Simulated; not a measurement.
# CdS (P6_3mc): K_Cd, q = −1

Aim: the structure, spin and electronic states of K_Cd in CdS (P6_3mc) with charge −1. The model is a cell of 72 host atoms with 1 Cd taken out and 1 K put in.

Program: an electronic-structure code. Level of theory: plane-wave PAW DFT, r2SCAN and PBEsol; relaxation and single points of a defect supercell at fixed charge in a uniform background. Results are calculated unless marked as measured.

## 1. The starting structure

The cell holds 72 atoms: 35 Cd, 36 S and 1 K. Its edges and angles: a = 12.492 Å, b = 12.492 Å, c = 13.535 Å, α = 90.0°, β = 90.0°, γ = 120.0°. It derives from CdS (space group P6_3mc). Nearest the centre at fractional (0.444, 0.556, 0.500): K38 at 0.00 Å, S11 at 2.54 Å, S43 at 2.54 Å, S35 at 2.54 Å, S40 at 2.55 Å, Cd9 at 4.15 Å, Cd13 at 4.15 Å, Cd41 at 4.15 Å. The cell carries charge −1.

Structure file:

```xyz
72
Lattice="12.4917 0.0000 0.0000 -6.2458 10.8181 0.0000 0.0000 0.0000 13.5350" Properties=species:S:1:pos:R:3 pbc="T T T"
Cd    2.0819    1.2020    3.3845
Cd    0.0000    2.4040    0.0007
S     2.0819    1.2020    5.9344
S     0.0000    2.4040    2.5506
Cd    2.0819    1.2020   10.1520
Cd    0.0000    2.4040    6.7682
S     2.0819    1.2020   12.7019
S     0.0000    2.4040    9.3181
Cd    0.0000    4.8080    3.3845
Cd   -2.0819    6.0101    0.0007
S     0.0000    4.8080    5.9344
S    -2.0819    6.0101    2.5506
Cd    0.0000    4.8080   10.1520
Cd   -2.0819    6.0101    6.7682
S     0.0000    4.8080   12.7019
S    -2.0819    6.0101    9.3181
Cd   -2.0819    8.4141    3.3845
Cd   -4.1639    9.6161    0.0007
S    -2.0819    8.4141    5.9344
S    -4.1639    9.6161    2.5506
Cd   -2.0819    8.4141   10.1520
Cd   -4.1639    9.6161    6.7682
S    -2.0819    8.4141   12.7019
S    -4.1639    9.6161    9.3181
Cd    6.2458    1.2020    3.3845
Cd    4.1639    2.4040    0.0007
S     6.2458    1.2020    5.9344
S     4.1639    2.4040    2.5506
Cd    6.2458    1.2020   10.1520
Cd    4.1639    2.4040    6.7682
S     6.2458    1.2020   12.7019
S     4.1639    2.4040    9.3181
Cd    4.1639    4.8080    3.3845
Cd    2.0819    6.0101    0.0007
S     4.1639    4.8080    5.9344
S     2.0819    6.0101    2.5506
Cd    4.1639    4.8080   10.1520
K     2.0819    6.0101    6.7682
S     4.1639    4.8080   12.7019
S     2.0819    6.0101    9.3181
Cd    2.0819    8.4141    3.3845
Cd    0.0000    9.6161    0.0007
S     2.0819    8.4141    5.9344
S     0.0000    9.6161    2.5506
Cd    2.0819    8.4141   10.1520
Cd    0.0000    9.6161    6.7682
S     2.0819    8.4141   12.7019
S     0.0000    9.6161    9.3181
Cd   10.4097    1.2020    3.3845
Cd    8.3278    2.4040    0.0007
S    10.4097    1.2020    5.9344
S     8.3278    2.4040    2.5506
Cd   10.4097    1.2020   10.1520
Cd    8.3278    2.4040    6.7682
S    10.4097    1.2020   12.7019
S     8.3278    2.4040    9.3181
Cd    8.3278    4.8080    3.3845
Cd    6.2458    6.0101    0.0007
S     8.3278    4.8080    5.9344
S     6.2458    6.0101    2.5506
Cd    8.3278    4.8080   10.1520
Cd    6.2458    6.0101    6.7682
S     8.3278    4.8080   12.7019
S     6.2458    6.0101    9.3181
Cd    6.2458    8.4141    3.3845
Cd    4.1639    9.6161    0.0007
S     6.2458    8.4141    5.9344
S     4.1639    9.6161    2.5506
Cd    6.2458    8.4141   10.1520
Cd    4.1639    9.6161    6.7682
S     6.2458    8.4141   12.7019
S     4.1639    9.6161    9.3181
```

Known beforehand: the electronic dielectric constant, (6.29, 6.29, 6.38), and the static one, (9.82, 9.82, 10.49), computed on the host (DFPT, PBEsol, on the r2SCAN cell), and a cell off the functional's own equilibrium shifts the ionic part.

The cell's shortest repeat is 12.5 Å.

## 2. Relaxing the atoms, r2SCAN

Each atom starts 0.05 Å or so off its site in a random direction: a symmetric start keeps its symmetry, and would miss off-centre moves and Jahn–Teller distortions. Forces are taken at one point at (¼, ¼, ¼). The cell holds 1 electron more than the neutral one, with a uniform background that keeps it neutral on the whole.

Input file qm1.relax/input.yaml:

```yaml
crystal:
  lattice:
    - [4.16389211, -3.0e-08, 0.0]
    - [-2.08194603, 3.60603636, 0.0]
    - [0.0, 0.0, 6.76750658]
  atoms:
    - { symbol: Cd, position: [0.66666667, 0.33333333, 0.50010523] }
    - { symbol: Cd, position: [0.33333333, 0.66666667, 0.00010523] }
    - { symbol: S, position: [0.66666667, 0.33333333, 0.87689477] }
    - { symbol: S, position: [0.33333333, 0.66666667, 0.37689477] }
  supercell: [3, 3, 2]
  defects: [{ substitution: { at: 37, symbol: K } }]
total_charge: -1
basis:
  ecutwfc: 500
  xc_grid: 2
hamiltonian:
  xc: r2scan
  pseudopotentials: { kind: paw, paw: { folder: soft_1 } }
kpoints:
  mp_grid: { grid: [1, 1, 1], shift: [0.25, 0.25, 0.25] }
scf:
  occupations: { method: fixed }
  max_iter: 60
output:
  forces: true
  charged_corrections: { epsilon: [6.29, 6.29, 6.38], static_epsilon: [9.82, 9.82, 10.49] }
relax:
  f_tol: 0.02
  max_steps: 80
  random_displacement: { amplitude: 0.05, seed: 3811 }
checkpoint:
  write: "../qm1.relax.run"
  compress: false
  write_wavefunctions: true
  write_every: 100000
```

On the command line:

```
$ dft run input.yaml --threads 10 --pin off --max-ram 37683MiB --backend cuda --events-out ev --progress --plain --runs-dir out
```

Numbers of over 12 decimals in the logs are rounded to 6 here.

The log of the run:

```text
[... repeated set-up lines and file paths are left out, and long positions are rounded to six places ...]
Engine: dft, x86_64-unknown-linux-gnu
Pseudopotentials: kind: paw
Pseudopotential: Cd, paw, valence charge 20, recommended cutoff 500 eV (meta_gga), soft_1/Cd.paw
Pseudopotential: S, paw, valence charge 6, recommended cutoff 500 eV (meta_gga), soft_1/S.paw
Pseudopotential: K, paw, valence charge 9, recommended cutoff 500 eV (meta_gga), soft_1/K.paw
Functional definition: r2SCAN
  parameter k0 = 0.174
  parameter k1 = 0.065
  parameter a1 = 4.9479
  exchange = r2scan_x(k0 = k0, k1 = k1, a1 = a1)
  correlation = r2scan_c
device memory: the entry about to start is reckoned to put 8.5 GiB on a device that reports 78.6 GiB free
GPU FFT provider: cuFFT
GPU libraries: cuBLAS 13.8.2, cuFFT 12.4.0, cuSOLVER 12.3.4
Crystal: 72 atoms, lattice volume = 1829.072 Å³
Basis set: ecut = 500 eV, 46549 PW (Γ), exchange–correlation on 192×192×200 points (8 copies of the dense FFT grid, shifted against one another)
Bands: 556, of which v1, the nominal top of the filled ones, is band 463 counted from 1 (462 counted from 0)
Symmetry: 1 space group operations
k-points: 1
Non-local potential: Cd, projectors of the file, l = 0: 3, l = 1: 2, l = 2: 2, l = 3: 1
Non-local potential: S, projectors of the file, l = 0: 2, l = 1: 2, l = 2: 1
Non-local potential: K, projectors of the file, l = 0: 3, l = 1: 2, l = 2: 2
PAW form: soft (Blöchl's): semilocal exchange-correlation on the pseudo side does not see the compensation charge
PAW frozen core: Cd, regenerated for the run's functional (the file was generated under x = pbe(κ = 0.804, μ = 0.219515), c = pbe(β = 0.066725))
PAW frozen core: S, regenerated for the run's functional (the file was generated under x = pbe(κ = 0.804, μ = 0.219515), c = pbe(β = 0.066725))
PAW frozen core: K, regenerated for the run's functional (the file was generated under x = pbe(κ = 0.804, μ = 0.219515), c = pbe(β = 0.066725))
PAW one-centre angular grid: Cd, 590 points (default); XC on 160 Gauss nodes
PAW one-centre angular grid: S, 302 points (default); XC on 160 Gauss nodes
PAW one-centre angular grid: K, 302 points (default); XC on 160 Gauss nodes
Initial density: superposition of atomic densities (chi_scale 0.1, normalization cell, long waves kept (reshape's long-wave potential 0.10 eV rms))
Initial wavefunctions: pseudopotential atomic-orbital guess
GPU buffer pool allocated for 921600 grid points (all kernels)
GPU transforms: local potential and band sums: pruned to the plane-wave sphere, on 96×96×100
Functional: x = r2scan, c = r2scan; τ floored in thin density (d = 2e-4 eV/Å³)
iter 1 solved again at ethr=2.38e-3 eV; its pass at ethr=3.10e-3 eV (dr2=2.20e1 eV) is discarded
SCF iter   1: F=—  HF=-323591.718776 eV  |F-HF|=—  |Δ(HF+E_count)|=         —  Δρ=3.01e-2  dr2=2.20e1  dr2_τ=7.95e-1  ethr=2.38e-3  ⟨swp⟩=1.0  Hψ=2214  notcnv=0  defer=89
preconditioner: auto → Resta (q_TF=auto, 2.436 Å⁻¹)  ε∞=4.3  [insulator: Δε(μ)=2.906 eV  Ē_g=12.145 eV  n_scr=442 (ndim 8)  ℏωp=22.0 eV  f_vac=0.076  ε∞_Penn≈4.3]
SCF iter   2: F=—  HF=-323589.634264 eV  |F-HF|=—  |Δ(HF+E_count)|=    2.08e0  Δρ=1.60e-2  dr2=5.84e0  dr2_τ=2.94e-1  ethr=2.38e-3  ⟨swp⟩=3.0  Hψ=795  notcnv=0  defer=90
SCF iter   3: F=—  HF=-323589.710517 eV  |F-HF|=—  |Δ(HF+E_count)|=   7.63e-2  Δρ=4.66e-3  dr2=4.00e-1  dr2_τ=1.16e-2  ethr=6.31e-4  ⟨swp⟩=3.0  Hψ=945  notcnv=0  defer=91
SCF iter   4: F=—  HF=-323589.725930 eV  |F-HF|=—  |Δ(HF+E_count)|=   1.54e-2  Δρ=1.39e-3  dr2=3.88e-2  dr2_τ=3.12e-3  ethr=4.32e-5  ⟨swp⟩=3.0  Hψ=794  notcnv=0  defer=91
SCF iter   5: F=—  HF=-323589.739337 eV  |F-HF|=—  |Δ(HF+E_count)|=   1.34e-2  Δρ=4.09e-4  dr2=3.65e-3  dr2_τ=2.01e-4  ethr=4.19e-6  ⟨swp⟩=2.0  Hψ=792  notcnv=0  defer=91
SCF iter   6: F=—  HF=-323589.745712 eV  |F-HF|=—  |Δ(HF+E_count)|=   6.37e-3  Δρ=8.68e-5  dr2=2.04e-4  dr2_τ=1.60e-5  ethr=3.94e-7  ⟨swp⟩=2.0  Hψ=881  notcnv=0  defer=91
SCF iter   7: F=—  HF=-323589.745830 eV  |F-HF|=—  |Δ(HF+E_count)|=   1.18e-4  Δρ=2.53e-5  dr2=1.51e-5  dr2_τ=1.36e-6  ethr=2.21e-8  ⟨swp⟩=2.0  Hψ=790  notcnv=0  defer=91
SCF iter   8: F=-323589.745836 eV  HF=-323589.745837 eV  |F-HF|=7.05e-7  |Δ(HF+E_count)|=   7.05e-6  Δρ=1.18e-5  dr2=2.29e-6  dr2_τ=1.29e-7  ethr=1.08e-9  ⟨swp⟩=4.0  Hψ=1773  notcnv=0
SCF 1 converged in 8 iterations: F = -323589.745836 eV  dr2 = 2.29e-6
  greatest PAW one-centre occupation: 1.002 electrons in one spin orbital (limit 2), on the Cd atom at site 5 (counted from 0), in its partial waves of l = 0
relax step   1: F+E_penalty+E_count = -323589.74583649 eV  Δ(F+E_penalty+E_count) = +0.000e0 eV  max|allowed force component| = 2.584e0 eV/Å  Δτ_max = 0.0000 Å  (8 SCF iters, dr2 threshold 1.00e-5 eV, accepted)
[... the SCF cycles and remarks between the steps are left out from here to the last step ...]
relax step   2: F+E_penalty+E_count = -323591.31836486 eV  Δ(F+E_penalty+E_count) = -1.573e0 eV  max|allowed force component| = 7.735e-1 eV/Å  Δτ_max = 0.1981 Å  (5 SCF iters, dr2 threshold 1.00e-4 eV, accepted)
relax step   3: F+E_penalty+E_count = -323591.64695110 eV  Δ(F+E_penalty+E_count) = -3.286e-1 eV  max|allowed force component| = 3.226e-1 eV/Å  Δτ_max = 0.2000 Å  (6 SCF iters, dr2 threshold 3.74e-5 eV, accepted)
relax step   4: F+E_penalty+E_count = -323591.69196913 eV  Δ(F+E_penalty+E_count) = -4.502e-2 eV  max|allowed force component| = 1.412e-1 eV/Å  Δτ_max = 0.1715 Å  (6 SCF iters, dr2 threshold 9.32e-6 eV, accepted)
relax step   5: F+E_penalty+E_count = -323591.70130931 eV  Δ(F+E_penalty+E_count) = -9.340e-3 eV  max|allowed force component| = 5.495e-2 eV/Å  Δτ_max = 0.0767 Å  (6 SCF iters, dr2 threshold 3.47e-6 eV, accepted)
relax step   6: F+E_penalty+E_count = -323591.70556682 eV  Δ(F+E_penalty+E_count) = -4.258e-3 eV  max|allowed force component| = 4.879e-2 eV/Å  Δτ_max = 0.0768 Å  (7 SCF iters, dr2 threshold 4.57e-7 eV, accepted)
relax step   7: F+E_penalty+E_count = -323591.70926255 eV  Δ(F+E_penalty+E_count) = -3.696e-3 eV  max|allowed force component| = 1.183e-1 eV/Å  Δτ_max = 0.1562 Å  (8 SCF iters, accepted)
relax step   8: F+E_penalty+E_count = -323591.71063118 eV  Δ(F+E_penalty+E_count) = -1.369e-3 eV  max|allowed force component| = 3.291e-2 eV/Å  Δτ_max = 0.0391 Å  (5 SCF iters, dr2 threshold 1.10e-5 eV, accepted)
SCF iter   1: F=—  HF=-323591.617279 eV  |F-HF|=—  |Δ(HF+E_count)|=         —  Δρ=5.52e-4  dr2=3.64e-3  dr2_τ=1.28e-1  ethr=2.47e-6  ⟨swp⟩=5.0  Hψ=1381  notcnv=0  defer=91
SCF iter   2: F=—  HF=-323591.686798 eV  |F-HF|=—  |Δ(HF+E_count)|=   6.95e-2  Δρ=2.37e-4  dr2=5.36e-4  dr2_τ=8.97e-5  ethr=3.94e-7  ⟨swp⟩=3.0  Hψ=1085  notcnv=0  defer=91
SCF iter   3: F=—  HF=-323591.687499 eV  |F-HF|=—  |Δ(HF+E_count)|=   7.01e-4  Δρ=1.42e-4  dr2=2.12e-4  dr2_τ=2.12e-5  ethr=5.79e-8  ⟨swp⟩=2.0  Hψ=905  notcnv=0  defer=91
SCF iter   4: F=—  HF=-323591.686086 eV  |F-HF|=—  |Δ(HF+E_count)|=   1.41e-3  Δρ=1.90e-5  dr2=1.05e-5  dr2_τ=3.13e-7  ethr=2.29e-8  ⟨swp⟩=3.0  Hψ=915  notcnv=0  defer=89
SCF iter   5: F=—  HF=-323591.711586 eV  |F-HF|=—  |Δ(HF+E_count)|=   2.55e-2  Δρ=6.52e-6  dr2=9.36e-7  dr2_τ=1.88e-8  ethr=1.13e-9  ⟨swp⟩=2.0  Hψ=818  notcnv=0  defer=89
SCF iter   6: F=—  HF=-323591.711586 eV  |F-HF|=—  |Δ(HF+E_count)|=   1.63e-7  Δρ=2.47e-6  dr2=1.12e-7  dr2_τ=6.02e-9  ethr=1.01e-10  ⟨swp⟩=2.0  Hψ=905  notcnv=0  defer=89
SCF iter   7: F=-323591.711586 eV  HF=-323591.711586 eV  |F-HF|=1.86e-9  |Δ(HF+E_count)|=   1.36e-8  Δρ=6.58e-7  dr2=1.20e-8  dr2_τ=4.01e-10  ethr=1.08e-11  ⟨swp⟩=4.0  Hψ=1747  notcnv=0
SCF 9 converged in 7 iterations: F = -323591.711586 eV  dr2 = 1.20e-8
relax step   9: F+E_penalty+E_count = -323591.71158628 eV  Δ(F+E_penalty+E_count) = -9.551e-4 eV  max|allowed force component| = 1.391e-2 eV/Å  Δτ_max = 0.0177 Å  (7 SCF iters, accepted)
NSCF: frozen V_eff on 1 k-points
the band table was solved once a step of the walk had ended and its energy, with any forces and stress, was formed, with the checks that follow a solve (2797 applications of the Hamiltonian). They found nothing against the state; [...]
iter 1 solved again at ethr=1.31e-12 eV; its pass at ethr=3.10e-3 eV (dr2=1.21e-8 eV) is discarded
SCF iter   1: F=—  HF=-323591.711586 eV  |F-HF|=—  |Δ(HF+E_count)|=         —  Δρ=6.58e-7  dr2=1.20e-8  dr2_τ=3.99e-10  ethr=1.31e-12  ⟨swp⟩=2.0  Hψ=2007  notcnv=0
SCF iter   2: F=-323591.711586 eV  HF=-323591.711586 eV  |F-HF|=1.86e-9  |Δ(HF+E_count)|=   2.56e-9  Δρ=3.83e-7  dr2=5.09e-9  dr2_τ=8.68e-11  ethr=1.30e-12  ⟨swp⟩=3.0  Hψ=1036  notcnv=0
SCF 10 converged in 2 iterations: F = -323591.711586 eV  dr2 = 5.09e-9
NSCF: frozen V_eff on 1 k-points
the band table was solved once a step of the walk had ended and its energy, with any forces and stress, was formed, with the checks that follow a solve (1976 applications of the Hamiltonian). They found nothing against the state; [...]
SCF converged after 2 iterations
Free energy (F): -323591.711586 eV
Harris-Foulkes:  -323591.711586 eV  (|F-HF|=1.86e-9)
Internal energy: -323591.711586 eV  (E = F + TS)
E sigma→0 (E₀):  -323591.711586 eV
Fermi energy:    6.231865 eV
--- Per-component energies (eV) ---
  E_band       = -19062.300561
  E_kinetic    = 19478.301298
  E_local      = -145147.949078  (includes V_loc(G=0)·N_el)
  E_nonlocal   = 5503.721587
  E_hartree    = 66037.509539
  E_xc         = -8364.888371
  E_vxc        = -10984.723333  (∫ρ·V_xc dr)
  E_paw        = -167268.292914  (= ΣΔE_a)
  E_vpaw       = -20670.383027  (= ΣTr[D̂ρ^β])
  E_aug_tail   = 0.000362  (compensation charges beyond the density's cutoff)
  E_vtau       = 683.713879  (kinetic-family band-sum trace: ∫τ·v_τ [+ j·A + Jᵃ·Aᵃ] dr)
  E_ewald      = -93806.199456
  E_core_change = -23.914553  (= ΣΔE_core)
  E_smearing   = -0.000000  (= −TS)
  E_closure    = 0.000000  (closes the sum)
  E_deformation_potential = -12.476825  (in the stress; not in F)
  Σ components = -323591.711586   (vs F -323591.711586, Δ=0.00e0)
--- Forces (eV/Å), atoms counted from 1 ---
  atom   1  Cd     0.00439269    -0.00222591     0.00263838
  atom   2  Cd    -0.00301799     0.00194350     0.00218916
  [... 6 atoms left out ...]
  atom   9  Cd     0.00091495    -0.00391864     0.00505855
  [... 1 atom left out ...]
  atom  11  S      0.00322084     0.00439963    -0.00320987
  [... 1 atom left out ...]
  atom  13  Cd     0.00011824    -0.00306930    -0.00249926
  [... 21 atoms left out ...]
  atom  35  S     -0.00135997     0.00105392     0.00121846
  [... 1 atom left out ...]
  atom  37  Cd     0.00621679    -0.00358492    -0.00503307
  atom  38  K      0.00339396    -0.00422463    -0.00847463
  [... 1 atom left out ...]
  atom  40  S     -0.00098720    -0.00113727     0.00692156
  atom  41  Cd     0.00376288    -0.00228079     0.00450721
  [... 1 atom left out ...]
  atom  43  S     -0.00226992    -0.00376496    -0.00491983
  [... 1 atom left out ...]
  atom  45  Cd     0.00375486     0.00333668    -0.00446419
  [... 27 atoms left out ...]
  max |Σ_I F_I| component: 2.37e-2 eV/Å
--- Charged-cell corrections in eV (Makov–Payne, q = -1.000 e, ε = [9.820, 9.820, 10.490]) ---
  F (periodic)     = -323591.711586  (uncorrected; the corrections below are reported, never added to it)
  E_corr1          = +0.166944  (monopole, q²α_M/2ε̄L, of the cell on which ε is isotropic)
  F Makov-Payne    = -323591.544642  (F + E_corr1; no measured alignment; for a localised charge, not one spread in a band: unchecked)
  no potential alignment in this run, which stands beside a crystal: run the host's input off dft write-host-input, and read the two finished runs by dft place-levels (neither reads a slab, a wire or a sheet, whose cell leaves a vacuum)
--- Band table (eV) ---
  k-point 0: bands = ["-97.9043", "-97.9017", "-97.8944", "-97.8944", [... 548 left out ...] "13.7238", "13.7642", "13.7790", "13.8269"]
--- Relaxed structure (9 steps of the walk, 9 accepted, 0 SCFs on fresh bases) ---
  F+E_penalty+E_count = -323591.71158628 eV   max|allowed force component| = 1.391e-2 eV/Å
  atoms:
    - { symbol: Cd, position: [0.222579, 0.109895, 0.251759] }
    - { symbol: Cd, position: [0.108499, 0.217730, 0.001368] }
    [... 6 atoms left out ...]
    - { symbol: Cd, position: [0.224544, 0.444660, 0.243255] }
    [... 1 atom left out ...]
    - { symbol: S, position: [0.205345, 0.436246, 0.427224] }
    [... 1 atom left out ...]
    - { symbol: Cd, position: [0.215288, 0.440076, 0.758128] }
    [... 21 atoms left out ...]
    - { symbol: S, position: [0.563602, 0.436438, 0.427778] }
    [... 1 atom left out ...]
    - { symbol: Cd, position: [0.560063, 0.440036, 0.757760] }
    - { symbol: K, position: [0.444252, 0.556097, 0.525360] }
    [... 1 atom left out ...]
    - { symbol: S, position: [0.445040, 0.555063, 0.739454] }
    - { symbol: Cd, position: [0.555516, 0.775617, 0.243326] }
    [... 1 atom left out ...]
    - { symbol: S, position: [0.563928, 0.794930, 0.427270] }
    [... 1 atom left out ...]
    - { symbol: Cd, position: [0.559984, 0.784797, 0.758130] }
    [... 27 atoms left out ...]
```

Wall time 17 s (1 × NVIDIA H100 80GB HBM3 with 10 threads of AMD EPYC 7R13 (Zen 3), shared host); peak memory 3.1 GiB; 31 s of CPU time.

The steps of the relaxation:

| step | energy less that of the first step (eV) | largest force component (eV/Å) |
| --- | --- | --- |
| 1 | 0.0000 | 2.5839 |
| 2 | -1.5725 | 0.7735 |
| 3 | -1.9011 | 0.3226 |
| 4 | -1.9461 | 0.1412 |
| 5 | -1.9555 | 0.0549 |
| 6 | -1.9597 | 0.0488 |
| 7 | -1.9634 | 0.1183 |
| 8 | -1.9648 | 0.0329 |
| 9 | -1.9657 | 0.0139 |

The atoms that moved most (Å, from the sites as typed, ahead of the random displacement, the mean shift of all atoms taken out):

| atom | dx | dy | dz | length |
| --- | --- | --- | --- | --- |
| S40 | 0.005 | -0.003 | 0.690 | 0.690 |
| K38 | -0.011 | 0.008 | 0.342 | 0.343 |
| S43 | -0.008 | 0.188 | -0.151 | 0.242 |
| S11 | -0.165 | -0.086 | -0.152 | 0.241 |
| S35 | 0.145 | -0.084 | -0.145 | 0.221 |
| Cd34 | -0.006 | 0.004 | -0.196 | 0.196 |
| S47 | -0.006 | 0.090 | 0.107 | 0.140 |
| S15 | -0.081 | -0.040 | 0.107 | 0.140 |

The largest force component ends at 0.0139 eV/Å, within the tolerance of 0.02 eV/Å. The energy fell by 1.97 eV, counted from the randomly displaced start.

Neighbours of K38 at the end:

| atom | distance (Å) |
| --- | --- |
| S40 | 2.898 |
| S35 | 2.903 |
| S43 | 2.905 |
| S11 | 2.906 |
| Cd45 | 4.006 |
| Cd13 | 4.008 |
| Cd37 | 4.023 |
| Cd70 | 4.165 |
| Cd46 | 4.166 |
| Cd14 | 4.168 |
| Cd6 | 4.168 |
| Cd62 | 4.175 |
| Cd30 | 4.177 |

[end of part 1 of 2]

[Logs are printed without paths, hosts, clocks, repeated set-up lines and the standing remarks that a program may print on its own settings, such as how far it seeks lower states.]

[Hosts, paths, dates, database ids (printed as entryN), source tags and the programs' standing remarks are cut or masked in the printed files.]

[A defect's name tells the site on which it was built; relaxed atoms can leave that site.]

[For some hosts the program warned that the k-mesh of the response run may be too coarse for force constants and the static dielectric constant; such warnings are not shown here.]
